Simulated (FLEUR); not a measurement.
# Magnetic state of SmBi from several starts, part 2 of 2

Does SmBi prefer parallel or opposed moments?

FLEUR MaX-R8.1; PBE with U = 6.7 eV, J = 0.7 eV on Sm f; all-electron FLAPW, Dirac cores, scalar-relativistic bands.

So far, largest spin moment in the muffin-tin sphere (μB): step 2 (start 1: ferro +) 5.54.

**3. Order 2, typed as antiferro q=(0,0,1/2) +-**

Another pattern of signs weighs the neighbour shells otherwise.

The cell is doubled to 4 atoms to hold this order. The mesh is halved along the doubled vector, so that both cells sample the same points. The k list default-1 (kpts.xml, not shown) is a Γ-centred 6×6×3 mesh.

Contents of inp.xml:

```
<?xml version="1.0" encoding="UTF-8" standalone="no"?>
<fleurInput fleurInputVersion="0.39">
   <comment>
      SmBi
   </comment>
   <calculationSetup>
      <cutoffs Kmax="3.6" Gmax="10.8" GmaxXC="10.8" numbands="0"/>
      <scfLoop itmax="130" minDistance="0.0001" maxIterBroyd="15" imix="Anderson" alpha="0.05" precondParam="0.0" spinf="2.0" sdNocoIR="T"/>
      <coreElectrons ctail="T" frcor="F" kcrel="0" coretail_lmax="0"/>
      <xcFunctional name="pbe" relativisticCorrections="F"/>
      <magnetism jspins="2"/>
      <soc l_soc="F" theta="0.0" phi="0.0" spav="F"/>
      <expertModes spex="0" secvar="F"/>
      <geometryOptimization l_f="F" forcealpha="1.0" forcemix="BFGS" epsdisp="0.00001" epsforce="0.00001"/>
      <ldaU l_linMix="F" mixParam="0.05" spinf="1.0"/>
   </calculationSetup>
   <cell>
      <bzIntegration valenceElectrons="62.0" mode="hist" fermiSmearingEnergy="0.00183747">
         <kPointListSelection listName="default-1"/>
         <xi:include xmlns:xi="http://www.w3.org/2001/XInclude" href="kpts.xml"> </xi:include>
      </bzIntegration>
      <xi:include xmlns:xi="http://www.w3.org/2001/XInclude" href="sym.xml"> </xi:include>
      <bulkLattice scale="1.0">
         <bravaisMatrix>
            <row-1>    0.0000000000000000     6.0112188023525999     6.0112188023525999</row-1>
            <row-2>    6.0112188023525999     0.0000000000000000     6.0112188023525999</row-2>
            <row-3>   12.0224376047051997    12.0224376047051997     0.0000000000000000</row-3>
         </bravaisMatrix>
      </bulkLattice>
   </cell>
   <atomSpecies>
      <species name="Samarium (5.001" element="Sm" atomicNumber="62">
         <mtSphere radius="2.8" gridPoints="925" logIncrement="0.014"/>
         <atomicCutoffs lmax="10" lnonsphr="8"/>
         <electronConfig flipSpins="F">
            <coreConfig>(1s1/2) (2s1/2) (2p1/2) (2p3/2) (3s1/2) (3p1/2) (3p3/2) (4s1/2) (3d3/2) (3d5/2) (4p1/2) (4p3/2) (4d3/2) (4d5/2)</coreConfig>
            <valenceConfig>(5s1/2) (5p1/2) (5p3/2) (6s1/2) (4f5/2) (4f7/2)</valenceConfig>
            <stateOccupation state="(4f5/2)" spinUp="2.0719285714286" spinDown="0.4995"/>
            <stateOccupation state="(4f7/2)" spinUp="3.4285714285714" spinDown="0.0"/>
         </electronConfig>
         <energyParameters s="6" p="6" d="5" f="4"/>
         <ldaU l="3" U="6.7" J="0.7" l_amf="F"/>
         <lo type="SCLO" l="0" n="5" eDeriv="0"/>
         <lo type="SCLO" l="1" n="5" eDeriv="0"/>
      </species>
      <species name="Samarium (-5.001" element="Sm" atomicNumber="62">
         <mtSphere radius="2.8" gridPoints="925" logIncrement="0.014"/>
         <atomicCutoffs lmax="10" lnonsphr="8"/>
         <electronConfig flipSpins="F">
            <coreConfig>(1s1/2) (2s1/2) (2p1/2) (2p3/2) (3s1/2) (3p1/2) (3p3/2) (4s1/2) (3d3/2) (3d5/2) (4p1/2) (4p3/2) (4d3/2) (4d5/2)</coreConfig>
            <valenceConfig>(5s1/2) (5p1/2) (5p3/2) (6s1/2) (4f5/2) (4f7/2)</valenceConfig>
            <stateOccupation state="(4f5/2)" spinUp="0.4995" spinDown="2.0719285714286"/>
            <stateOccupation state="(4f7/2)" spinUp="0.0" spinDown="3.4285714285714"/>
         </electronConfig>
         <energyParameters s="6" p="6" d="5" f="4"/>
         <ldaU l="3" U="6.7" J="0.7" l_amf="F"/>
         <lo type="SCLO" l="0" n="5" eDeriv="0"/>
         <lo type="SCLO" l="1" n="5" eDeriv="0"/>
      </species>
      <species name="Bismuth (Bi)" element="Bi" atomicNumber="83">
         <mtSphere radius="2.8" gridPoints="925" logIncrement="0.015"/>
         <atomicCutoffs lmax="10" lnonsphr="8"/>
         <electronConfig flipSpins="F">
            <coreConfig>(1s1/2) (2s1/2) (2p1/2) (2p3/2) (3s1/2) (3p1/2) (3p3/2) (4s1/2) (3d3/2) (3d5/2) (4p1/2) (4p3/2) (5s1/2) (4d3/2) (4d5/2) (5p1/2) (5p3/2) (4f5/2) (4f7/2)</coreConfig>
            <valenceConfig>(6s1/2) (5d3/2) (5d5/2) (6p1/2) (6p3/2)</valenceConfig>
            <stateOccupation state="(6p1/2)" spinUp="0.500000" spinDown="0.500000"/>
            <stateOccupation state="(6p3/2)" spinUp="1.000000" spinDown="1.000000"/>
         </electronConfig>
         <energyParameters s="6" p="6" d="6" f="5"/>
         <lo type="SCLO" l="2" n="5" eDeriv="0"/>
      </species>
   </atomSpecies>
   <atomGroups>
      <atomGroup species="Samarium (5.001">
         <relPos label="                   1">.0000000000 .0000000000 .0000000000</relPos>
         <force calculate="T" relaxXYZ="TTT"/>
      </atomGroup>
      <atomGroup species="Samarium (-5.001">
         <relPos label="                   2">.0000000000 .0000000000 1.000/2.000</relPos>
         <force calculate="T" relaxXYZ="TTT"/>
      </atomGroup>
      <atomGroup species="Bismuth (Bi)">
         <relPos label="                   3">1.000/2.000 1.000/2.000 1.000/4.000</relPos>
         <relPos label="                   4">1.000/2.000 1.000/2.000 -1.000/4.000</relPos>
         <force calculate="T" relaxXYZ="TTT"/>
      </atomGroup>
   </atomGroups>
   <output dos="F" band="F" slice="F">
      <bandDOS minEnergy="-.5*Htr" maxEnergy="0.5*Htr" sigma="0.015" storeEVData="T"/>
      <plotting iplot="0" polar="F">
         <plot TwoD="T" vec1="  1.0  0.0  0.0" vec2="  0.0  1.0  0.0" vec3="  0.0  0.0  1.0" zero="  0.0  0.0  0.0" file="plot"/>
      </plotting>
      <moessbauerParams electricFieldGradient="F" isomerShift="F" coreHyperfine="F" valenceHyperfine="F"/>
   </output>
</fleurInput>
```

Contents of crystal.txt:

```
SmBi
&input film=F cartesian=F /
0.00000000000  3.18100000000  3.18100000000
3.18100000000  0.00000000000  3.18100000000
6.36200000000  6.36200000000  0.00000000000
1.8897261246
1.0 1.0 1.0

4
62 0.00000000000  0.00000000000  0.00000000000 : 5.001
62 0.00000000000  0.00000000000  0.50000000000 : -5.001
83 0.50000000000  0.50000000000  0.25000000000
83 0.50000000000  0.50000000000  0.75000000000

&kpt div1=6 div2=6 div3=3 gamma=T /
```

Launch:

```
$ OMP_NUM_THREADS=1 inpgen -f crystal.txt > inpgen.log  # inp.xml is then edited as shown
$ OMP_NUM_THREADS=1 mpirun -n 4 fleur_MPI > fleur.log
```

Log:

```text
[banner, memory and clock lines left out]
Welcome to FLEUR        (www.flapw.de)
      MaX-Release 8.1          (www.max-centre.eu)

 ========== k-point set info ==========
 Selected k-point list: default-1
 k-point list type: mesh
 0 x 0 x 0
 Number of k points: 36

 ------------Calculation Setup---------------------------
 Number of PE/node        :            4
 Number of OMP-threads    :            1
 k-points in parallel     :            4
 pe's per k-point         :            1
 No of k-point loops      :            9
 Eigenvalue solver        :       lapack
 Number of basis functions:          733
 Approximate size of matrices (H+S) per k-point:         0.008 GB
 Iteration:     1   Distance:      30.97112803 me/bohr^3
 Iteration:     2   Distance:      28.55283167 me/bohr^3
 Iteration:     3   Distance:      19.15679872 me/bohr^3
 Iteration:     4   Distance:      16.45010702 me/bohr^3
 Iteration:     5   Distance:      11.51373365 me/bohr^3
 Iteration:     6   Distance:       8.13554404 me/bohr^3
 Iteration:     7   Distance:       3.25166879 me/bohr^3
 Iteration:     8   Distance:       2.59643207 me/bohr^3
 Iteration:     9   Distance:       3.18611077 me/bohr^3
 Iteration:    10   Distance:       1.37795558 me/bohr^3
[... 68 iterations left out ...]
 Iteration:    79   Distance:       0.00040410 me/bohr^3
 Iteration:    80   Distance:       0.00037417 me/bohr^3
 Iteration:    81   Distance:       0.00035239 me/bohr^3
 Iteration:    82   Distance:       0.00015627 me/bohr^3
 Iteration:    83   Distance:       0.00013464 me/bohr^3
 Iteration:    84   Distance:       0.00060871 me/bohr^3
 Iteration:    85   Distance:       0.00018398 me/bohr^3
 Iteration:    86   Distance:       0.00015843 me/bohr^3
 Iteration:    87   Distance:       0.00010123 me/bohr^3
 Iteration:    88   Distance:       0.00009429 me/bohr^3

 ********************************************************************
 Run finished successfully
 Stop message:
   all done
 ********************************************************************

--- out.xml (last complete iteration) ---
<iteration numberForCurrentRun="   88" overallNumber="   88">
         [... left out ...]
         <bandgap value="0.0000000316" units="eV"/>
         <sumValenceSingleParticleEnergies value="-17.2569204728" units="Htr"/>
         <FermiEnergy value="0.2905885453" units="Htr"/>
         <valenceDensity>
            <mtCharges spin="1">
               <mtCharge atomType="1" total="9.5493684" s="1.0608690" p="2.9561389" d="0.4388427" f="5.0914898"/>
               <mtCharge atomType="2" total="4.3460227" s="1.0502932" p="2.9326790" d="0.3328075" f="0.0282158"/>
               <mtCharge atomType="3" total="6.7803759" s="0.7735017" p="1.0316410" d="4.9682727" f="0.0053661"/>
            </mtCharges>
            <mtCharges spin="2">
               <mtCharge atomType="1" total="4.3460226" s="1.0502932" p="2.9326790" d="0.3328074" f="0.0282158"/>
               <mtCharge atomType="2" total="9.5493692" s="1.0608690" p="2.9561388" d="0.4388428" f="5.0914904"/>
               <mtCharge atomType="3" total="6.7803758" s="0.7735017" p="1.0316409" d="4.9682727" f="0.0053661"/>
            </mtCharges>
            <spinDependentCharge spin="1" total="30.9999999" interstitial="3.5438569" mtSpheres="27.4561430"/>
            <spinDependentCharge spin="2" total="31.0000001" interstitial="3.5438567" mtSpheres="27.4561435"/>
            <totalCharge value="62.0000000000"/>
         </valenceDensity>
         [... left out ...]
         <magneticMomentsInMTSpheres units="muBohr">
            <globalMagMoment atomType="1" vec="0.00000   0.00000   5.20335"/>
            <localMagMoment atomType="1" vec="0.00000   0.00000   5.20335"/>
            <globalMagMoment atomType="2" vec="0.00000   0.00000  -5.20335"/>
            <localMagMoment atomType="2" vec="0.00000   0.00000  -5.20335"/>
            <globalMagMoment atomType="3" vec="0.00000   0.00000   0.00000"/>
            <localMagMoment atomType="3" vec="0.00000   0.00000   0.00000"/>
         </magneticMomentsInMTSpheres>
         [... left out ...]
         <totalEnergy value="   -64032.7121365497" units="Htr">
            <sumOfEigenvalues value="   -39599.3523151254">
               <coreElectrons value="-39582.0953946526"/>
               <valenceElectrons value="-17.2569204728"/>
            </sumOfEigenvalues>
            <densityCoulombPotentialIntegral value="-111060.8770643088"/>
            <densityEffectivePotentialIntegral value="-112723.0830054794"/>
            <chargeDenXCDenIntegral value="-1270.6863690881"/>
            <FockExchangeEnergyValence value="0.0000000000"/>
            <FockExchangeEnergyCore value="0.0000000000"/>
         [... left out ...]
            <dftUCorrection value="-1.1094217165"/>
            <tkbTimesEntropy value="0.0004335503"/>
            <freeEnergy value="-64032.7125701000"/>
            <extrapolationTo0K value="-64032.7123533249"/>
         </totalEnergy>
         [... left out ...]
         <ldaUDensityMatrixConvergence>
            <distance spin="1" distance="0.000019"/>
            <distance spin="2" distance="0.000020"/>
         </ldaUDensityMatrixConvergence>
         <densityConvergence units="me/bohr^3">
            <chargeDensity spin="1" distance="0.0000657090"/>
            <chargeDensity spin="2" distance="0.0000652432"/>
            <overallChargeDensity distance="0.0000942898"/>
            <spinDensity distance="0.0000908743"/>
         </densityConvergence>
      </iteration>
```

Elapsed: 8.8 min, on 4 MPI ranks of Arm Neoverse V1, shared host; peak memory 0.52 GiB.

Spin moment in the muffin-tin sphere by atom:

| atom | spin moment in the muffin-tin sphere (μB) |
| --- | --- |
| Sm1 | 5.20 |
| Sm2 | -5.20 |
| Bi3 | 0.00 |
| Bi4 | 0.00 |

This step gave:

| Quantity | Value |
| --- | --- |
| free energy | -1742418.8741 eV |
| program's band gap on this mesh (in a metal only a level spacing) | 3.16e-8 eV |
| magnetization | 0 μB |
| final state | antiferromagnetic |

It lies 1716 meV a seeded atom under the first start (under a U so large a difference can come mostly from another filling of the orbitals), and its largest moment is 5.20 μB against 5.54 μB.

**4. Start 3: antiferro q=(0,1/2,1/2) +-**

An opposed order shows whether neighbours prefer unlike signs.

This order needs a doubled cell of 4 atoms. The mesh is halved along the doubled vector, so that both cells sample the same points. The k list default-1 (kpts.xml, not shown) is a Γ-centred 6×3×6 mesh.

inp.xml: that of step 3 with these lines changed.

```diff
@@ -25,4 +25,4 @@
             <row-1>    0.0000000000000000     6.0112188023525999     6.0112188023525999</row-1>
-            <row-2>    6.0112188023525999     0.0000000000000000     6.0112188023525999</row-2>
-            <row-3>   12.0224376047051997    12.0224376047051997     0.0000000000000000</row-3>
+            <row-2>   12.0224376047051997     0.0000000000000000    12.0224376047051997</row-2>
+            <row-3>   12.0224376047051997     6.0112188023525999     6.0112188023525999</row-3>
          </bravaisMatrix>
@@ -78,3 +78,3 @@
       <atomGroup species="Samarium (-5.001">
-         <relPos label="                   2">.0000000000 .0000000000 1.000/2.000</relPos>
+         <relPos label="                   2">.0000000000 1.000/2.000 .0000000000</relPos>
          <force calculate="T" relaxXYZ="TTT"/>
@@ -82,4 +82,7 @@
       <atomGroup species="Bismuth (Bi)">
-         <relPos label="                   3">1.000/2.000 1.000/2.000 1.000/4.000</relPos>
-         <relPos label="                   4">1.000/2.000 1.000/2.000 -1.000/4.000</relPos>
+         <relPos label="                   3">1.000/2.000 .0000000000 1.000/2.000</relPos>
+         <force calculate="T" relaxXYZ="TTT"/>
+      </atomGroup>
+      <atomGroup species="Bismuth (Bi)">
+         <relPos label="                   4">1.000/2.000 1.000/2.000 1.000/2.000</relPos>
          <force calculate="T" relaxXYZ="TTT"/>
```

Contents of crystal.txt:

```
SmBi
&input film=F cartesian=F /
0.00000000000  3.18100000000  3.18100000000
6.36200000000  0.00000000000  6.36200000000
6.36200000000  3.18100000000  3.18100000000
1.8897261246
1.0 1.0 1.0

4
62 0.00000000000  0.00000000000  0.00000000000 : 5.001
62 0.00000000000  0.50000000000  0.00000000000 : -5.001
83 0.50000000000  0.00000000000  0.50000000000
83 0.50000000000  0.50000000000  0.50000000000

&kpt div1=6 div2=3 div3=6 gamma=T /
```

Log:

```text
[banner, memory and clock lines left out]
Welcome to FLEUR        (www.flapw.de)
      MaX-Release 8.1          (www.max-centre.eu)

 ========== k-point set info ==========
 Selected k-point list: default-1
 k-point list type: mesh
 0 x 0 x 0
 Number of k points: 36

 [... set-up left out ...]
 Iteration:     1   Distance:      30.97807881 me/bohr^3
 Iteration:     2   Distance:      28.55588623 me/bohr^3
 Iteration:     3   Distance:      19.27222028 me/bohr^3
 Iteration:     4   Distance:      15.94610302 me/bohr^3
 Iteration:     5   Distance:      16.09959147 me/bohr^3
[...]
[... left out ...]
            <freeEnergy value="-64032.7120853865"/>
            <extrapolationTo0K value="-64032.7118536124"/>
         </totalEnergy>
         [... left out ...]
         <ldaUDensityMatrixConvergence>
            <distance spin="1" distance="0.000009"/>
            <distance spin="2" distance="0.000010"/>
         </ldaUDensityMatrixConvergence>
         <densityConvergence units="me/bohr^3">
            <chargeDensity spin="1" distance="0.0000488948"/>
            <chargeDensity spin="2" distance="0.0000549993"/>
            <overallChargeDensity distance="0.0000761065"/>
            <spinDensity distance="0.0000709863"/>
         </densityConvergence>
      </iteration>
```

Elapsed: 14 min, on 4 MPI ranks; peak memory 0.52 GiB; 56 min of CPU time.

Spin moment in the muffin-tin sphere by atom:

| atom | spin moment in the muffin-tin sphere (μB) |
| --- | --- |
| Sm1 | 5.17 |
| Sm2 | -5.17 |
| Bi3 | 0.03 |
| Bi4 | -0.03 |

Numbers from this step:

| Quantity | Value |
| --- | --- |
| free energy | -1742418.8609 eV |
| program's band gap on this mesh (in a metal only a level spacing) | 2.22e-8 eV |
| magnetization | 0 μB |
| final state | antiferromagnetic |

It lies 1709 meV a seeded atom under the first start (under a U so large a difference can come mostly from another filling of the orbitals), and its largest moment is 5.17 μB against 5.54 μB.

**5. Ranking**

Free energies are divided by the number of seeded atoms, so that cells of unlike size compare. Wavevectors q in the names are fractions of the primitive cell's reciprocal vectors.

Orders:

| start | final state | typed order kept | energy over the lowest (meV a seeded atom) | largest sphere moment (μB) | net moment (μB a primitive cell) | mesh matched | CPU time (s) |
| --- | --- | --- | --- | --- | --- | --- | --- |
| ferro + | ferromagnetic, with opposed induced moments | yes | 1716 | 5.541 | 5.499 | yes | 101.9 |
| antiferro q=(0,0,1/2) +- | antiferromagnetic | yes | 0 | 5.203 | 0 | yes | 2119 |
| antiferro q=(0,1/2,1/2) +- | antiferromagnetic | yes | 6.595 | 5.171 | 0 | yes | 3335 |

Eigenvalues of the occupation matrices of the first corrected atom:

| start | majority spin | minority spin |
| --- | --- | --- |
| ferro + | 0.99 0.99 0.99 0.99 0.52 0.52 0.52 | 0.00 0.00 0.00 0.00 0.00 0.00 0.00 |
| antiferro q=(0,0,1/2) +- | 0.99 0.99 0.99 0.99 0.99 0.07 0.06 | 0.01 0.01 0.01 0.00 0.00 0.00 0.00 |
| antiferro q=(0,1/2,1/2) +- | 0.99 0.99 0.99 0.99 0.99 0.07 0.05 | 0.01 0.01 0.01 0.00 0.00 0.00 0.00 |

**6. Results**

```
moments, largest by run : 5.54, 5.20, 5.17 μB
spread of the energies  : 1716 meV a seeded atom
```

No order can be named lowest. Under a U these runs seem to end in unlike orbital states: the occupations of the corrected shell differ between them, or their energies lie too far apart for exchange. The differences are then no exchange energies. Open f shells have many stationary orbital fillings, so the state need not be the lowest, and spin-only moments miss the orbital part.

[Logs and program files are shortened in this print: banners, set-up blocks, solver, clock and traceback lines can be left out without a mark of their own.]

[Logs are printed without paths, hosts, clocks, repeated set-up lines and the standing remarks that a program may print on its own settings, such as how far it seeks lower states.]

[Hosts, paths, dates, database ids (printed as entryN), source tags and the programs' standing remarks are cut or masked in the printed files.]

[Where a cell is said to come from a database of computed structures, the database is the Materials Project.]
